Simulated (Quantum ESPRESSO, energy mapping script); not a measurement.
# CuF2 monolayer: J from the energies of magnetic orders, part 2 of 2

How strongly do the moments of CuF2 monolayer couple under PBE+U (6.9 eV), QE, GBRV? The plan is to run several orders and fit a Heisenberg model.

PBE with U = 6.9 eV on Cu d, ortho-atomic projectors; plane waves, U on orthogonalised atomic orbitals unless named otherwise, collinear spin, no spin–orbit coupling.

So far. Step 3 (Parallel start in cell A (6 atoms)): The run ends ferromagnetic.

**4. Compensated +− start in cell A (6 atoms)**

Level of this step: PBE with U = 6.9 eV on Cu d, ortho-atomic projectors, GBRV potentials (Quantum ESPRESSO).

This order reverses 2 of the 4 neighbours at 3.73 Å and 4 of the 4 neighbours at 5.28 Å, counted for an average magnetic atom.

File pw.in:

```
&control
  calculation = 'scf'
  prefix = 'pw'
  outdir = './tmp/'
  pseudo_dir = './pseudo/'
  verbosity = 'low'
/
&system
  ibrav = 0
  nat = 6
  ntyp = 3
  ecutwfc = 45
  ecutrho = 360
  nbnd = 46
  occupations = 'smearing'
  smearing = 'fd'
  degauss = 0.00367493
  nspin = 2
  starting_magnetization(1) = 0.0526
  starting_magnetization(2) = -0.0526
/
&electrons
  conv_thr = 1.5e-08
  electron_maxstep = 120
  mixing_beta = 0.3
  mixing_mode = 'plain'
/
ATOMIC_SPECIES
  Cu1 63.5460 Cu.upf
  Cu2 63.5460 Cu.upf
  F 18.9984 F.upf
CELL_PARAMETERS angstrom
  3.73279800 0.00000000 0.00000000
  0.00000000 7.46559600 0.00000000
  0.00000000 0.00000000 15.00000000
ATOMIC_POSITIONS crystal
  Cu1 0.00000000 0.00000000 0.50000000
  Cu2 0.00000000 0.50000000 0.50000000
  F 0.50000000 0.00000000 0.50000000
  F 0.50000000 0.50000000 0.50000000
  F 0.00000000 0.25000000 0.50000000
  F 0.00000000 0.75000000 0.50000000
K_POINTS automatic
  7 4 1 0 0 0
HUBBARD {ortho-atomic}
U Cu1-3d 6.9
U Cu2-3d 6.9
```

Started as:

```bash
> OMP_NUM_THREADS=1 mpirun -n 4 pw.x -nk 4 -in pw.in > pw.out
```

The program printed:

```text
[banner, memory and clock lines left out]
Program PWSCF v.7.5 starts
[...]
unit-cell volume          =    2820.8944 (a.u.)^3
     number of atoms/cell      =            6
[...]
number of electrons       =        66.00
     number of Kohn-Sham states=           46
     kinetic-energy cutoff     =      45.0000  Ry
     charge density cutoff     =     360.0000  Ry
     scf convergence threshold =      1.5E-08
[...]
Exchange-correlation=  SLA  PW   PBX  PBC
[...]
Hubbard projectors: ortho-atomic
     Hubbard parameters of DFT+U (Dudarev formulation) in eV:
[...]
atomic species   magnetization
[...]
8 Sym. Ops., with inversion, found
[...]
number of k points=    12  Fermi-Dirac smearing, width (Ry)=  0.0037
[...]
Number of occupied Hubbard levels =   16.0000
     Atomic wfc used for Hubbard projectors are orthogonalized
[...]
iteration #  1     ecut=    45.00 Ry     beta= 0.30
[...]
Number of occupied Hubbard levels =   17.9385
[...]
total energy              =   -1001.66986521 Ry
     estimated scf accuracy    <       0.76566090 Ry
     total magnetization       =    -0.00 Bohr mag/cell
     absolute magnetization    =     2.11 Bohr mag/cell
     iteration #  2     ecut=    45.00 Ry     beta= 0.30
[...]
total energy              =   -1001.84226863 Ry
     estimated scf accuracy    <       0.07183026 Ry
     total magnetization       =    -0.00 Bohr mag/cell
     absolute magnetization    =     1.93 Bohr mag/cell
     iteration #  3     ecut=    45.00 Ry     beta= 0.30
[...]
total energy              =   -1001.84872995 Ry
     estimated scf accuracy    <       0.03701369 Ry
     total magnetization       =     0.00 Bohr mag/cell
     absolute magnetization    =     1.93 Bohr mag/cell
[...]
total energy              =   -1001.85224645 Ry
[...]
iteration # 13     ecut=    45.00 Ry     beta= 0.30
[...]
total energy              =   -1001.85224653 Ry
     estimated scf accuracy    <       0.00000002 Ry
     total magnetization       =     0.00 Bohr mag/cell
     absolute magnetization    =     1.99 Bohr mag/cell
     iteration # 14     ecut=    45.00 Ry     beta= 0.30
[...]
Magnetic moment per site  (integrated on atomic sphere of radius R)
     atom   1 (R=0.206)  charge= 16.1507  magn=  0.8132
     atom   2 (R=0.206)  charge= 16.1507  magn= -0.8132
[...]
SPIN  1
     eigenvalues:
[...]
eigenvectors (columns):
[...]
occupation matrix ns (before diag.):
[...]
SPIN  2
     eigenvalues:
[...]
eigenvectors (columns):
[...]
occupation matrix ns (before diag.):
[...]
-0.000  0.000  0.000  0.993 -0.000
       0.000  0.000  0.000 -0.000  0.996
     Number of occupied Hubbard levels =   18.2001
 ------ SPIN UP ------------
          k = 0.0000 0.0000 0.0000 ( 14385 PWs)   bands (ev):
  -117.0193-115.7600 -74.8662 -74.8275 -73.4565 -73.3173 -73.3022 -72.9141
   -26.5730 -26.2355 -26.0178 -25.8230 -11.9906 -10.6648 -10.2270  -9.8578
    -9.8224  -9.5437  -9.3584  -9.1071  -9.0904  -9.0628  -8.8622  -8.6987
    -7.7617  -7.6641  -7.1783  -7.0314  -6.6192  -6.3607  -6.3569  -6.2458
[...]
3.3511   3.5924   4.1405   4.2986   4.5619   5.3216
          k = 0.0000 0.1250 0.0000 ( 14414 PWs)   bands (ev):
  -117.0193-115.7601 -74.8662 -74.8275 -73.4565 -73.3173 -73.3022 -72.9141
[...]
3.3087   3.5374   4.2073   4.4422   5.3276   5.3470
          k = 0.0000-0.2500 0.0000 ( 14430 PWs)   bands (ev):
  -117.0193-115.7601 -74.8662 -74.8275 -73.4565 -73.3173 -73.3022 -72.9141
[...]
3.6944   3.6963   4.0487   4.0872   6.1375   6.1585
          k = 0.1429 0.0000 0.0000 ( 14379 PWs)   bands (ev):
[...]
k = 0.1429-0.2500 0.0000 ( 14408 PWs)   bands (ev):
[...]
k = 0.2857-0.2500 0.0000 ( 14406 PWs)   bands (ev):
[...]
------ SPIN DOWN ----------
[...]
k = 0.2857-0.2500 0.0000 ( 14406 PWs)   bands (ev):
[...]
k = 0.4286 0.0000 0.0000 ( 14343 PWs)   bands (ev):
[...]
k = 0.4286 0.1250 0.0000 ( 14347 PWs)   bands (ev):
  -117.0192-115.7600 -74.8662 -74.8282 -73.4565 -73.3173 -73.3029 -72.9140
[...]
4.3731   5.0244   5.3314   5.3427   5.3548   5.5218
          k = 0.4286-0.2500 0.0000 ( 14326 PWs)   bands (ev):
  -117.0192-115.7600 -74.8662 -74.8282 -73.4565 -73.3173 -73.3029 -72.9140
[...]
-6.9049  -6.7380  -6.7020  -6.6428  -6.3537  -6.1464  -5.9861  -5.9500
    -5.4241  -1.1772   2.6514   2.7521   2.9260   2.9415   4.1969   4.2179
     4.7427   4.7428   4.7564   4.7707   5.8027   5.8310
     the Fermi energy is    -3.8358 ev
!    total energy              =   -1001.85224659 Ry
     estimated scf accuracy    <          2.4E-09 Ry
     smearing contrib. (-TS)   =      -0.00000000 Ry
     internal energy E=F+TS    =   -1001.85224659 Ry
     The total energy is F=E-TS. E is the sum of the following terms:
     one-electron contribution =   -2935.76074717 Ry
     hartree contribution      =    1474.23466023 Ry
     xc contribution           =    -114.96918892 Ry
     ewald contribution        =     574.52304787 Ry
     Hubbard energy            =       0.11998140 Ry
     total magnetization       =     0.00 Bohr mag/cell
     absolute magnetization    =     1.99 Bohr mag/cell
     convergence has been achieved in  14 iterations
```

The job ended after 100 s (4 MPI ranks of Arm Neoverse V2, shared host; peak memory 2.3 GiB; 6.6 min of CPU time).

Spin moment in the sphere by atom:

```tsv
atom	spin moment in the sphere (μB)
Cu1	0.813
Cu2	-0.813
F3	0.063
F4	-0.063
F5	0.000
F6	0.000
```

The run ends antiferromagnetic, 47.82 meV a magnetic atom below the parallel order of its cell.

**5. Order 3: parallel, cell B of 6 atoms**

A new cell needs its own zero of energy.

This run holds the same structure in another cell (a 3.733 → 5.279 Å, γ 90.0 → 45.0°).

File pw.in:

```
&control
  calculation = 'scf'
  prefix = 'pw'
  outdir = './tmp/'
  pseudo_dir = './pseudo/'
  verbosity = 'low'
/
&system
  ibrav = 0
  nat = 6
  ntyp = 2
  ecutwfc = 45
  ecutrho = 360
  nbnd = 47
  occupations = 'smearing'
  smearing = 'fd'
  degauss = 0.00367493
  nspin = 2
  starting_magnetization(1) = 0.0526
/
&electrons
  conv_thr = 1.5e-08
  electron_maxstep = 120
  mixing_beta = 0.3
  mixing_mode = 'plain'
/
ATOMIC_SPECIES
  Cu 63.5460 Cu.upf
  F 18.9984 F.upf
CELL_PARAMETERS angstrom
  3.73279800 3.73279800 0.00000000
  0.00000000 7.46559600 0.00000000
  0.00000000 0.00000000 15.00000000
ATOMIC_POSITIONS crystal
  Cu 0.00000000 0.00000000 0.50000000
  Cu 0.00000000 0.50000000 0.50000000
  F 0.50000000 0.75000000 0.50000000
  F 0.50000000 0.25000000 0.50000000
  F 0.00000000 0.25000000 0.50000000
  F 0.00000000 0.75000000 0.50000000
K_POINTS automatic
  7 7 1 0 0 0
HUBBARD {ortho-atomic}
U Cu-3d 6.9
```

The program printed:

```text
[banner, memory and clock lines left out]
Program PWSCF v.7.5 starts
[...]
unit-cell volume          =    2820.8944 (a.u.)^3
     number of atoms/cell      =            6
[...]
number of electrons       =        66.00
     number of Kohn-Sham states=           47
     kinetic-energy cutoff     =      45.0000  Ry
     charge density cutoff     =     360.0000  Ry
[...]
The total energy is F=E-TS. E is the sum of the following terms:
     one-electron contribution =   -2935.58838376 Ry
     hartree contribution      =    1474.08034929 Ry
     xc contribution           =    -114.97190596 Ry
     ewald contribution        =     574.52304787 Ry
     Hubbard energy            =       0.11167171 Ry
     total magnetization       =     2.00 Bohr mag/cell
     absolute magnetization    =     2.11 Bohr mag/cell
     convergence has been achieved in  13 iterations
[key lines of the parts left out:]
!    total energy              =   -1001.84522085 Ry
the Fermi energy is    -3.5972 ev
```

The job ended after 1.7 min (4 MPI ranks; peak memory 2.3 GiB; 6.8 min of CPU time).

The run ends ferromagnetic. For each magnetic atom its energy differs from the parallel run of the first cell by -0.03 meV, an error that one common reference would have brought in.

**6. Compensated +− start in cell B (6 atoms)**

This order reverses 4 of the 4 neighbours at 3.73 Å and 0 of the 4 neighbours at 5.28 Å, counted for an average magnetic atom.

Changes to pw.in since step 5:

```diff
@@ -10,6 +10,6 @@
   nat = 6
-  ntyp = 2
+  ntyp = 3
   ecutwfc = 45
   ecutrho = 360
-  nbnd = 47
+  nbnd = 46
   occupations = 'smearing'
@@ -19,2 +19,3 @@
   starting_magnetization(1) = 0.0526
+  starting_magnetization(2) = -0.0526
 /
@@ -27,3 +28,4 @@
 ATOMIC_SPECIES
-  Cu 63.5460 Cu.upf
+  Cu1 63.5460 Cu.upf
+  Cu2 63.5460 Cu.upf
   F 18.9984 F.upf
@@ -34,4 +36,4 @@
 ATOMIC_POSITIONS crystal
-  Cu 0.00000000 0.00000000 0.50000000
-  Cu 0.00000000 0.50000000 0.50000000
+  Cu1 0.00000000 0.00000000 0.50000000
+  Cu2 0.00000000 0.50000000 0.50000000
   F 0.50000000 0.75000000 0.50000000
@@ -43,2 +45,3 @@
 HUBBARD {ortho-atomic}
-U Cu-3d 6.9
+U Cu1-3d 6.9
+U Cu2-3d 6.9
```

The program printed:

```text
[banner, memory and clock lines left out]
Program PWSCF v.7.5 starts
[...]
unit-cell volume          =    2820.8944 (a.u.)^3
     number of atoms/cell      =            6
[...]
number of electrons       =        66.00
     number of Kohn-Sham states=           46
     kinetic-energy cutoff     =      45.0000  Ry
     charge density cutoff     =     360.0000  Ry
[...]
The total energy is F=E-TS. E is the sum of the following terms:
     one-electron contribution =   -2935.91867743 Ry
     hartree contribution      =    1474.37969907 Ry
     xc contribution           =    -114.96893293 Ry
     ewald contribution        =     574.52304787 Ry
     Hubbard energy            =       0.12676125 Ry
     total magnetization       =    -0.00 Bohr mag/cell
     absolute magnetization    =     1.90 Bohr mag/cell
     convergence has been achieved in  13 iterations
[key lines of the parts left out:]
!    total energy              =   -1001.85810217 Ry
the Fermi energy is    -3.7135 ev
```

Run time: 1.7 min. Hardware: 4 MPI ranks; peak memory 2.3 GiB; 6.9 min of CPU time.

The run ends antiferromagnetic, 87.63 meV a magnetic atom below the parallel order of its cell.

**7. Run 5 (parallel; cell C, 9 atoms)**

A new cell needs its own zero of energy.

File pw.in:

```
&control
  calculation = 'scf'
  prefix = 'pw'
  outdir = './tmp/'
  pseudo_dir = './pseudo/'
  verbosity = 'low'
/
&system
  ibrav = 0
  nat = 9
  ntyp = 2
  ecutwfc = 45
  ecutrho = 360
  nbnd = 68
  occupations = 'smearing'
  smearing = 'fd'
  degauss = 0.00367493
  nspin = 2
  starting_magnetization(1) = 0.0526
/
&electrons
  conv_thr = 2.2e-08
  electron_maxstep = 120
  mixing_beta = 0.3
  mixing_mode = 'plain'
/
ATOMIC_SPECIES
  Cu 63.5460 Cu.upf
  F 18.9984 F.upf
CELL_PARAMETERS angstrom
  3.73279800 3.73279800 0.00000000
  0.00000000 11.19839400 0.00000000
  0.00000000 0.00000000 15.00000000
ATOMIC_POSITIONS crystal
  Cu 0.00000000 0.00000000 0.50000000
  Cu 0.00000000 0.33333333 0.50000000
  Cu 0.00000000 0.66666667 0.50000000
  F 0.50000000 0.83333333 0.50000000
  F 0.50000000 0.16666667 0.50000000
  F 0.50000000 0.50000000 0.50000000
  F 0.00000000 0.16666667 0.50000000
  F 0.00000000 0.50000000 0.50000000
  F 0.00000000 0.83333333 0.50000000
K_POINTS automatic
  9 3 1 0 0 0
HUBBARD {ortho-atomic}
U Cu-3d 6.9
```

The program printed:

```text
[banner, memory and clock lines left out]
Program PWSCF v.7.5 starts
[...]
unit-cell volume          =    4231.3416 (a.u.)^3
     number of atoms/cell      =            9
[...]
number of electrons       =        99.00
     number of Kohn-Sham states=           68
     kinetic-energy cutoff     =      45.0000  Ry
     charge density cutoff     =     360.0000  Ry
[...]
The total energy is F=E-TS. E is the sum of the following terms:
     one-electron contribution =   -4403.37836750 Ry
     hartree contribution      =    2211.11592177 Ry
     xc contribution           =    -172.45746402 Ry
     ewald contribution        =     861.78457181 Ry
     Hubbard energy            =       0.16750818 Ry
     total magnetization       =     3.00 Bohr mag/cell
     absolute magnetization    =     3.16 Bohr mag/cell
     convergence has been achieved in  12 iterations
[key lines of the parts left out:]
!    total energy              =   -1502.76782976 Ry
the Fermi energy is    -3.6103 ev
```

The job ended after 3.8 min (4 MPI ranks; peak memory 3.6 GiB).

The run ends ferromagnetic. For each magnetic atom its energy differs from the parallel run of the first cell by -0.02 meV, an error that one common reference would have brought in.

**8. Run 6 (uncompensated ++−; cell C, 9 atoms)**

This order reverses 2.67 of the 4 neighbours at 3.73 Å and 1.33 of the 4 neighbours at 5.28 Å, counted for an average magnetic atom.

Changes to pw.in since step 7:

```diff
@@ -10,6 +10,6 @@
   nat = 9
-  ntyp = 2
+  ntyp = 3
   ecutwfc = 45
   ecutrho = 360
-  nbnd = 68
+  nbnd = 67
   occupations = 'smearing'
@@ -19,2 +19,3 @@
   starting_magnetization(1) = 0.0526
+  starting_magnetization(2) = -0.0526
 /
@@ -27,3 +28,4 @@
 ATOMIC_SPECIES
-  Cu 63.5460 Cu.upf
+  Cu1 63.5460 Cu.upf
+  Cu2 63.5460 Cu.upf
   F 18.9984 F.upf
@@ -34,5 +36,5 @@
 ATOMIC_POSITIONS crystal
-  Cu 0.00000000 0.00000000 0.50000000
-  Cu 0.00000000 0.33333333 0.50000000
-  Cu 0.00000000 0.66666667 0.50000000
+  Cu1 0.00000000 0.00000000 0.50000000
+  Cu1 0.00000000 0.33333333 0.50000000
+  Cu2 0.00000000 0.66666667 0.50000000
   F 0.50000000 0.83333333 0.50000000
@@ -46,2 +48,3 @@
 HUBBARD {ortho-atomic}
-U Cu-3d 6.9
+U Cu1-3d 6.9
+U Cu2-3d 6.9
```

The program printed:

```text
[banner, memory and clock lines left out]
Program PWSCF v.7.5 starts
[...]
unit-cell volume          =    4231.3416 (a.u.)^3
     number of atoms/cell      =            9
[...]
number of electrons       =        99.00
     number of Kohn-Sham states=           67
     kinetic-energy cutoff     =      45.0000  Ry
     charge density cutoff     =     360.0000  Ry
[...]
The total energy is F=E-TS. E is the sum of the following terms:
     one-electron contribution =   -4403.73934592 Ry
     hartree contribution      =    2211.44376101 Ry
     xc contribution           =    -172.45436938 Ry
     ewald contribution        =     861.78457181 Ry
     Hubbard energy            =       0.18399639 Ry
     total magnetization       =     1.00 Bohr mag/cell
     absolute magnetization    =     2.94 Bohr mag/cell
     convergence has been achieved in  12 iterations
[key lines of the parts left out:]
!    total energy              =   -1502.78138609 Ry
the Fermi energy is    -3.9079 ev
```

Run time: 3.7 min. Hardware: 4 MPI ranks; peak memory 3.6 GiB.

The run ends ferrimagnetic, 61.48 meV a magnetic atom below the parallel order of its cell.

**9. From energies to couplings**

Each energy difference is a sum of couplings weighted by the pairs that the order reverses. A few near shells are fitted to the differences by least squares. Energies are those extrapolated to zero occupation width, not the free energies F.

The orders that converged (zero: parallel moments in the same cell):

```tsv
order	atoms	energy (meV a magnetic atom)	moments (μB)	moments kept as typed	opposed neighbours at 3.73, 5.28 Å
parallel in cell A	6	0.00	0.84	yes	0, 0
compensated +− in cell A	6	-47.82	0.81	yes	2, 4
parallel in cell B	6	0.00	0.84	yes	0, 0
compensated +− in cell B	6	-87.63	0.79	yes	4, 0
parallel in cell C	9	0.00	0.84	yes	0, 0
uncompensated ++− in cell C	9	-61.48	0.79 to 0.81	yes	2.67, 1.33
```

Couplings from the energies, with E = −Σ J e·e over ordered pairs:

```tsv
pair	distance (Å)	neighbours	J (meV)
Cu–Cu	3.73	4	-11.0
Cu–Cu	5.28	4	-0.514
```

Adding the shell at 7.47 Å gives -11, -0.50 and -0.32 meV and a mean-field temperature of 313 K, an exact solve that tests nothing.

The script's first fit took in one more shell; these couplings, and the temperatures drawn from them, were computed anew from the same energies.

Limits of this fit: couplings between layers, chains or clusters are absent from the fit or under 2 % of the largest, so temperatures below mark short-range order.

In mean field these couplings order at 326 K, and give a Curie–Weiss temperature of -357 K.

**10. Finite temperature**

Mean field ignores fluctuations and overstates the ordering temperature, so the model is also sampled. The heat capacity peaks where order sets in.

Classical unit spins with these couplings on 20×14×1 copies of a cell that holds the lowest order (560 spins), heat-bath sweeps, cooled from random directions, 300 sweeps to settle and 900 measured at each temperature.

```tsv
T (K)	heat capacity (k_B a spin)
39.1	0.93
72.6	1.23
106	1.17
140	1.38
157	1.63
173	1.55
207	1.23
224	1.04
257	0.72
291	0.62
324	0.38
358	0.37
```

The smoothed heat capacity has a broad peak at 160 K. An isotropic layer has no long-range order above 0 K, so no order parameter is shown.

**11. Outcome**

| Item | Value |
| --- | --- |
| lowest order tried | compensated +− in cell B |
| largest fitted value, Cu–Cu at 3.73 Å | -11.0 meV |
| ordering temperature, mean field | 326 K |
| heat-capacity peak, Monte Carlo | 160 K |

In words: Of the orders tried, CuF2 monolayer prefers the order “compensated +− in cell B” under PBE+U (6.9 eV), QE, GBRV, with 4 of 4 neighbours at 3.73 Å and 0 of 4 neighbours at 5.28 Å opposed. The largest fitted coupling is the Cu–Cu pair at 3.73 Å, antiferromagnetic at -11 meV, across a ligand at about 180°. The orders also reverse pairs at 7.47 Å, which are not fitted, so the fitted values hold their part too. With 3 differences for 2 couplings the fit misses by 1.3 meV at most, a small part of the spread. Taking in the shell at 7.47 Å as well gives -11, -0.50 and -0.32 meV and a mean-field temperature of 313 K. The shorter fit, which has an equation to spare, is the one used. In the fitted orders moments change by up to 6.0 % against the parallel run of the same cell, so the mapping is rough. The fitted couplings above 2 % of the largest link the moments within layers only, where isotropic couplings give no order above 0 K. The peak at 160 K marks where short-range order sets in on this finite lattice; real ordering needs anisotropy.

[Logs and program files are shortened in this print: banners, set-up blocks, solver, clock and traceback lines can be left out without a mark of their own.]

[Logs are printed without paths, hosts, clocks, repeated set-up lines and the standing remarks that a program may print on its own settings, such as how far it seeks lower states.]

[Hosts, paths, dates, database ids (printed as entryN), source tags and the programs' standing remarks are cut or masked in the printed files.]

[Where a cell is said to come from a database of computed structures, the database is the Materials Project.]
